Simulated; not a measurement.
# C_Si in Si (Fd-3m), charge 0

One charge state (0) of a substitutional impurity in Si (Fd-3m), run in a cell of 64 host atoms with 1 Si taken out and 1 C put in.

Method: plane-wave PAW DFT, PBE; relaxation and single points of a defect supercell.

## 1. Set-up

The cell holds 64 atoms: 63 Si and 1 C. Its edges and angles: a = 10.940 Å, b = 10.940 Å, c = 10.940 Å, α = 90.0°, β = 90.0°, γ = 90.0°. It derives from Si (space group Fd-3m). Nearest the centre at fractional (0.500, 0.500, 0.500): C57 at 0.00 Å, Si16 at 2.37 Å, Si38 at 2.37 Å, Si23 at 2.37 Å, Si61 at 2.37 Å, Si28 at 3.87 Å, Si19 at 3.87 Å, Si12 at 3.87 Å.

As a file:

```xyz
64
Lattice="10.9396 0.0000 0.0000 0.0000 10.9396 0.0000 0.0000 0.0000 10.9396" Properties=species:S:1:pos:R:3 pbc="T T T"
Si    0.0000    0.0000    0.0000
Si    0.0000    2.7349    2.7349
Si    2.7349    0.0000    2.7349
Si    2.7349    2.7349    0.0000
Si    1.3674    1.3674    1.3674
Si    1.3674    4.1023    4.1023
Si    4.1023    1.3674    4.1023
Si    4.1023    4.1023    1.3674
Si    0.0000    0.0000    5.4698
Si    0.0000    2.7349    8.2047
Si    2.7349    0.0000    8.2047
Si    2.7349    2.7349    5.4698
Si    1.3674    1.3674    6.8372
Si    1.3674    4.1023    9.5721
Si    4.1023    1.3674    9.5721
Si    4.1023    4.1023    6.8372
Si    0.0000    5.4698    0.0000
Si    0.0000    8.2047    2.7349
Si    2.7349    5.4698    2.7349
Si    2.7349    8.2047    0.0000
Si    1.3674    6.8372    1.3674
Si    1.3674    9.5721    4.1023
Si    4.1023    6.8372    4.1023
Si    4.1023    9.5721    1.3674
Si    0.0000    5.4698    5.4698
Si    0.0000    8.2047    8.2047
Si    2.7349    5.4698    8.2047
Si    2.7349    8.2047    5.4698
Si    1.3674    6.8372    6.8372
Si    1.3674    9.5721    9.5721
Si    4.1023    6.8372    9.5721
Si    4.1023    9.5721    6.8372
Si    5.4698    0.0000    0.0000
Si    5.4698    2.7349    2.7349
Si    8.2047    0.0000    2.7349
Si    8.2047    2.7349    0.0000
Si    6.8372    1.3674    1.3674
Si    6.8372    4.1023    4.1023
Si    9.5721    1.3674    4.1023
Si    9.5721    4.1023    1.3674
Si    5.4698    0.0000    5.4698
Si    5.4698    2.7349    8.2047
Si    8.2047    0.0000    8.2047
Si    8.2047    2.7349    5.4698
Si    6.8372    1.3674    6.8372
Si    6.8372    4.1023    9.5721
Si    9.5721    1.3674    9.5721
Si    9.5721    4.1023    6.8372
Si    5.4698    5.4698    0.0000
Si    5.4698    8.2047    2.7349
Si    8.2047    5.4698    2.7349
Si    8.2047    8.2047    0.0000
Si    6.8372    6.8372    1.3674
Si    6.8372    9.5721    4.1023
Si    9.5721    6.8372    4.1023
Si    9.5721    9.5721    1.3674
C     5.4698    5.4698    5.4698
Si    5.4698    8.2047    8.2047
Si    8.2047    5.4698    8.2047
Si    8.2047    8.2047    5.4698
Si    6.8372    6.8372    6.8372
Si    6.8372    9.5721    9.5721
Si    9.5721    6.8372    9.5721
Si    9.5721    9.5721    6.8372
```

Screening for the image-charge correction: ε∞ = 12.98, ε0 = 12.98, from a response run on this crystal (DFPT, PBE) at that run's own cell.

The cell's shortest repeat is 10.9 Å.

## 2. Geometry, PBE

Random displacements of about 0.05 Å break the site symmetry at the start, so that the relaxation can reach a distorted minimum if there is one. Forces are taken at the zone centre alone.

q0.relax_smeared/input.yaml

```yaml
crystal:
  lattice:
    - [5.46978413, 0.0, 0.0]
    - [0.0, 5.46978413, 0.0]
    - [0.0, 0.0, 5.46978413]
  atoms:
    - { symbol: Si, position: [0.0, 0.0, 0.0] }
    - { symbol: Si, position: [0.0, 0.5, 0.5] }
    - { symbol: Si, position: [0.5, 0.0, 0.5] }
    - { symbol: Si, position: [0.5, 0.5, 0.0] }
    - { symbol: Si, position: [0.25, 0.25, 0.25] }
    - { symbol: Si, position: [0.25, 0.75, 0.75] }
    - { symbol: Si, position: [0.75, 0.25, 0.75] }
    - { symbol: Si, position: [0.75, 0.75, 0.25] }
  supercell: [2, 2, 2]
  defects: [{ substitution: { at: 56, symbol: C } }]
basis:
  ecutwfc: 420
  xc_grid: 2
hamiltonian:
  xc: pbe
kpoints:
  mp_grid: { grid: [1, 1, 1] }
scf:
  occupations: { method: fermi_dirac, width: 0.01 }
  max_iter: 60
output:
  forces: true
  charged_corrections: { epsilon: 12.98, static_epsilon: 12.98 }
relax:
  f_tol: 0.01
  max_steps: 80
  random_displacement: { amplitude: 0.05, seed: 557 }
checkpoint:
  write: "../q0.relax_smeared.run"
  compress: false
  write_wavefunctions: true
  write_every: 100000
```

On the command line:

```console
$ dft run input.yaml --threads 4 --pin off --max-ram 9420MiB --backend cpu --events-out ev --progress --plain --runs-dir out
```

Numbers of over 12 decimals in the logs are rounded to 6 here.

Log:

```text
[... repeated set-up lines and file paths are left out, and long positions are rounded to six places ...]
Engine: dft, aarch64-unknown-linux-gnu
Pseudopotentials: kind: paw
Pseudopotential: Si, paw, valence charge 4, recommended cutoff 420 eV (normal), Si.paw
Pseudopotential: C, paw, valence charge 4, recommended cutoff 420 eV (normal), C.paw
Functional definition: PBE
  parameter kappa = 0.804
  parameter beta = 0.066725
  exchange = pbe_x(kappa = kappa, mu = beta*pi^2/3)
  correlation = pbe_c(beta = beta)
Crystal: 64 atoms, lattice volume = 1309.184 Å³
Basis set: ecut = 420 eV, 25677 PW (Γ), exchange–correlation on 150×150×150 points (8 copies of the dense FFT grid, shifted against one another)
Bands: 192, of which v1, the nominal top of the filled ones, is band 128 counted from 1 (127 counted from 0)
Symmetry: 1 space group operations
k-points: 1
Non-local potential: Si, projectors of the file, l = 0: 2, l = 1: 2, l = 2: 2
Non-local potential: C, projectors of the file, l = 0: 2, l = 1: 2, l = 2: 1
PAW form: soft (Blöchl's): semilocal exchange-correlation on the pseudo side does not see the compensation charge
PAW one-centre angular grid: Si, 110 points (default); XC on 64 Gauss nodes
PAW one-centre angular grid: C, 110 points (default); XC on 64 Gauss nodes
Initial density: superposition of atomic densities (neutral atoms: chi_scale 0, normalization atom), corrected by the library's trained network
Initial wavefunctions: pseudopotential atomic-orbital guess
Functional: x = pbe(κ = 0.804, μ = 0.219515), c = pbe(β = 0.066725)
SCF iter   1: F=—  HF=-40295.799611 eV  |F-HF|=—  |Δ(HF+E_count)|=         —  Δρ=2.06e-3  dr2=9.16e-2  ethr=1.77e-3  ⟨swp⟩=6.0  Hψ=884  notcnv=0  defer=45
preconditioner: auto → Resta (q_TF=auto, 2.079 Å⁻¹)  ε∞=5.4  [insulator: Δε(μ)=0.484 eV  Ē_g=7.863 eV  σ=0.010 eV  W_gap=1.00  n_scr=202 (ndim 8)  ℏωp=16.4 eV  f_vac=0.000  D(μ)=0.00/eV (n_scr^D=0)  ε∞_Penn≈5.4]
SCF iter   2: F=—  HF=-40295.787344 eV  |F-HF|=—  |Δ(HF+E_count)|=   1.23e-2  Δρ=1.27e-3  dr2=3.62e-2  ethr=3.58e-5  ⟨swp⟩=2.0  Hψ=231  notcnv=0  defer=55
SCF iter   3: F=—  HF=-40295.781097 eV  |F-HF|=—  |Δ(HF+E_count)|=   6.25e-3  Δρ=2.22e-4  dr2=5.28e-4  ethr=1.41e-5  ⟨swp⟩=2.0  Hψ=228  notcnv=0  defer=57
SCF iter   4: F=—  HF=-40295.780984 eV  |F-HF|=—  |Δ(HF+E_count)|=   1.13e-4  Δρ=5.90e-5  dr2=8.73e-5  ethr=2.06e-7  ⟨swp⟩=2.0  Hψ=263  notcnv=0  defer=57
iter 5 did not close the SCF: its close was put off for the readings that it lacked (scf_convergence_deferred on its scf_iter line)
SCF iter   5: F=-40295.781083 eV  HF=-40295.781081 eV  |F-HF|=2.32e-6  |Δ(HF+E_count)|=   9.63e-5  Δρ=8.96e-6  dr2=1.66e-6  ethr=3.41e-8  ⟨swp⟩=2.0  Hψ=263  notcnv=0  defer=57
SCF iter   6: F=-40295.781084 eV  HF=-40295.781084 eV  |F-HF|=9.57e-8  |Δ(HF+E_count)|=   3.09e-6  Δρ=2.05e-6  dr2=7.36e-8  ethr=6.49e-10  ⟨swp⟩=2.0  Hψ=571  notcnv=0
SCF 1 converged in 6 iterations: F = -40295.781084 eV  dr2 = 7.36e-8
  greatest PAW one-centre occupation: 0.640 electrons in one spin orbital (limit 2), on the C atom at site 56 (counted from 0), in its partial waves of l = 0
relax step   1: F+E_penalty+E_count = -40295.78108374 eV  Δ(F+E_penalty+E_count) = +0.000e0 eV  max|allowed force component| = 2.101e0 eV/Å  Δτ_max = 0.0000 Å  (6 SCF iters, dr2 threshold 2.50e-6 eV, accepted)
[... the SCF cycles and remarks between the steps are left out from here to the last step ...]
relax step   2: F+E_penalty+E_count = -40298.03269077 eV  Δ(F+E_penalty+E_count) = -2.252e0 eV  max|allowed force component| = 1.069e0 eV/Å  Δτ_max = 0.1949 Å  (6 SCF iters, dr2 threshold 1.00e-4 eV, accepted)
relax step   3: F+E_penalty+E_count = -40298.62570643 eV  Δ(F+E_penalty+E_count) = -5.930e-1 eV  max|allowed force component| = 4.952e-1 eV/Å  Δτ_max = 0.1031 Å  (5 SCF iters, dr2 threshold 7.14e-5 eV, accepted)
relax step   4: F+E_penalty+E_count = -40298.75303531 eV  Δ(F+E_penalty+E_count) = -1.273e-1 eV  max|allowed force component| = 1.854e-1 eV/Å  Δτ_max = 0.1051 Å  (5 SCF iters, dr2 threshold 5.26e-5 eV, accepted)
relax step   5: F+E_penalty+E_count = -40298.76489355 eV  Δ(F+E_penalty+E_count) = -1.186e-2 eV  max|allowed force component| = 5.845e-3 eV/Å  Δτ_max = 0.0226 Å  (5 SCF iters, dr2 threshold 4.82e-6 eV, accepted)
iter 1 solved again at ethr=2.80e-10 eV; its pass at ethr=3.10e-3 eV (dr2=7.16e-7 eV) is discarded
SCF iter   1: F=—  HF=-40298.764959 eV  |F-HF|=—  |Δ(HF+E_count)|=         —  Δρ=5.41e-6  dr2=7.23e-7  ethr=2.80e-10  ⟨swp⟩=1.0  Hψ=534  notcnv=0  defer=57
SCF iter   2: F=—  HF=-40298.764894 eV  |F-HF|=—  |Δ(HF+E_count)|=   6.55e-5  Δρ=3.41e-6  dr2=2.47e-7  ethr=2.80e-10  ⟨swp⟩=2.0  Hψ=263  notcnv=0  defer=57
SCF iter   3: F=-40298.764894 eV  HF=-40298.764894 eV  |F-HF|=1.10e-8  |Δ(HF+E_count)|=   1.33e-7  Δρ=1.22e-6  dr2=3.48e-8  ethr=3.91e-11  ⟨swp⟩=4.0  Hψ=523  notcnv=0
SCF 6 converged in 3 iterations: F = -40298.764894 eV  dr2 = 3.48e-8
relax step   6: F+E_penalty+E_count = -40298.76489381 eV  Δ(F+E_penalty+E_count) = -2.525e-7 eV  max|allowed force component| = 5.807e-3 eV/Å  Δτ_max = 0.0000 Å  (3 SCF iters, accepted)
NSCF: frozen V_eff on 1 k-points
the band table was solved once a step of the walk had ended and its energy, with any forces and stress, was formed, with the checks that follow a solve (1065 applications of the Hamiltonian). They found nothing against the state; [...]
SCF converged after 3 iterations
Free energy (F): -40298.764894 eV
Harris-Foulkes:  -40298.764894 eV  (|F-HF|=1.10e-8)
Internal energy: -40298.764894 eV  (E = F + TS)
E sigma→0 (E₀):  -40298.764894 eV
Fermi energy:    6.289380 eV
--- Per-component energies (eV) ---
  E_band       = 253.674838
  E_kinetic    = 2617.183232
  E_local      = -1961.893741  (includes V_loc(G=0)·N_el)
  E_nonlocal   = 1645.491244
  E_hartree    = 551.496507
  E_xc         = -3510.770869
  E_vxc        = -2986.612401  (∫ρ·V_xc dr)
  E_paw        = -32404.979781  (= ΣΔE_a)
  E_vpaw       = -163.486622  (= ΣTr[D̂ρ^β])
  E_aug_tail   = 0.000396  (compensation charges beyond the density's cutoff)
  E_ewald      = -7235.291881
  E_smearing   = -0.000000  (= −TS)
  E_closure    = 0.000000  (closes the sum)
  Σ components = -40298.764894   (vs F -40298.764894, Δ=0.00e0)
--- Forces (eV/Å), atoms counted from 1 ---
  atom   1  Si     0.00144404    -0.00111287    -0.00015008
  atom   2  Si    -0.00045366    -0.00034788    -0.00170295
  [... 9 atoms left out ...]
  atom  12  Si    -0.00434143    -0.00287175     0.00103216
  [... 3 atoms left out ...]
  atom  16  Si    -0.00419516    -0.00311180     0.00009185
  [... 2 atoms left out ...]
  atom  19  Si    -0.00403952    -0.00179876    -0.00229444
  [... 3 atoms left out ...]
  atom  23  Si    -0.00213446     0.00051441    -0.00177259
  [... 4 atoms left out ...]
  atom  28  Si    -0.00390065     0.00477686     0.00580677
  [... 9 atoms left out ...]
  atom  38  Si     0.00000937    -0.00329334     0.00060529
  [... 3 atoms left out ...]
  atom  42  Si     0.00249420    -0.00178436     0.00537776
  [... 1 atom left out ...]
  atom  44  Si     0.00391640    -0.00327013     0.00092528
  [... 12 atoms left out ...]
  atom  57  C     -0.00026665    -0.00095193     0.00062422
  [... 3 atoms left out ...]
  atom  61  Si     0.00129083    -0.00066213     0.00226004
  [... 3 atoms left out ...]
  max |Σ_I F_I| component: 5.42e-6 eV/Å
--- Band table (eV) ---
  k-point 0: bands = ["-6.6375", "-5.6097", "-4.7206", "-4.7204", [... 184 left out ...] "10.5753", "10.5754", "10.6707", "10.6709"]
--- Relaxed structure (6 steps of the walk, 6 accepted, 0 SCFs on fresh bases) ---
  F+E_penalty+E_count = -40298.76489381 eV   max|allowed force component| = 5.807e-3 eV/Å
  atoms:
    - { symbol: Si, position: [-0.000254, -0.000428, -0.000226] }
    - { symbol: Si, position: [-0.000668, 0.249743, 0.249985] }
    [... 9 atoms left out ...]
    - { symbol: Si, position: [0.255656, 0.255410, 0.499066] }
    [... 3 atoms left out ...]
    - { symbol: Si, position: [0.392419, 0.392188, 0.607155] }
    [... 2 atoms left out ...]
    - { symbol: Si, position: [0.255640, 0.498867, 0.255615] }
    [... 3 atoms left out ...]
    - { symbol: Si, position: [0.392415, 0.606965, 0.392356] }
    [... 4 atoms left out ...]
    - { symbol: Si, position: [0.255643, 0.743670, 0.500417] }
    [... 9 atoms left out ...]
    - { symbol: Si, position: [0.607149, 0.392236, 0.392373] }
    [... 3 atoms left out ...]
    - { symbol: Si, position: [0.500467, 0.255425, 0.743930] }
    [... 1 atom left out ...]
    - { symbol: Si, position: [0.743876, 0.255427, 0.500452] }
    [... 12 atoms left out ...]
    - { symbol: C, position: [0.499800, 0.499626, 0.499783] }
    [... 3 atoms left out ...]
    - { symbol: Si, position: [0.607240, 0.607005, 0.607163] }
    [... 3 atoms left out ...]
```

Run time: 29 s. Hardware: 4 threads of Arm Neoverse V1, shared host; peak memory 1.1 GiB; 1.8 min of CPU time.

The steps of the relaxation:

```
step  energy less that of the first step (eV)  largest force component (eV/Å)
   1                                   0.0000                          2.1008
   2                                  -2.2516                          1.0687
   3                                  -2.8446                          0.4951
   4                                  -2.9720                          0.1854
   5                                  -2.9838                          0.0058
   6                                  -2.9838                          0.0058
```

The atoms that moved most (Å, from the sites as typed, ahead of the random displacement, the mean shift of all atoms taken out):

| atom | dx | dy | dz | length |
| --- | --- | --- | --- | --- |
| Si16 | 0.193 | 0.193 | -0.193 | 0.334 |
| Si38 | -0.193 | 0.193 | 0.192 | 0.334 |
| Si23 | 0.193 | -0.193 | 0.192 | 0.334 |
| Si61 | -0.192 | -0.192 | -0.193 | 0.333 |
| Si34 | -0.008 | 0.065 | 0.064 | 0.092 |
| Si28 | 0.064 | -0.065 | 0.007 | 0.091 |
| Si44 | -0.065 | 0.064 | 0.007 | 0.091 |
| Si51 | -0.065 | 0.008 | 0.064 | 0.091 |

The largest force component ends at 0.0058 eV/Å, within the tolerance of 0.01 eV/Å. The energy fell by 2.98 eV, counted from the randomly displaced start.

Neighbours of C57 at the end:

```
atom  distance (Å)
Si38         2.035
Si23         2.035
Si16         2.035
Si61         2.035
Si28         3.776
Si51         3.777
Si58         3.777
Si34         3.777
Si44         3.777
Si50         3.777
Si60         3.777
Si59         3.777
Si27         3.777
Si19         3.777
Si42         3.778
Si12         3.778
```

(Part 1 of 2 ends here.)

[Logs are printed without paths, hosts, clocks, repeated set-up lines and the standing remarks that a program may print on its own settings, such as how far it seeks lower states.]

[Hosts, paths, dates, database ids (printed as entryN), source tags and the programs' standing remarks are cut or masked in the printed files.]

[A defect's name tells the site on which it was built; relaxed atoms can leave that site.]

[For some hosts the program warned that the k-mesh of the response run may be too coarse for force constants and the static dielectric constant; such warnings are not shown here.]
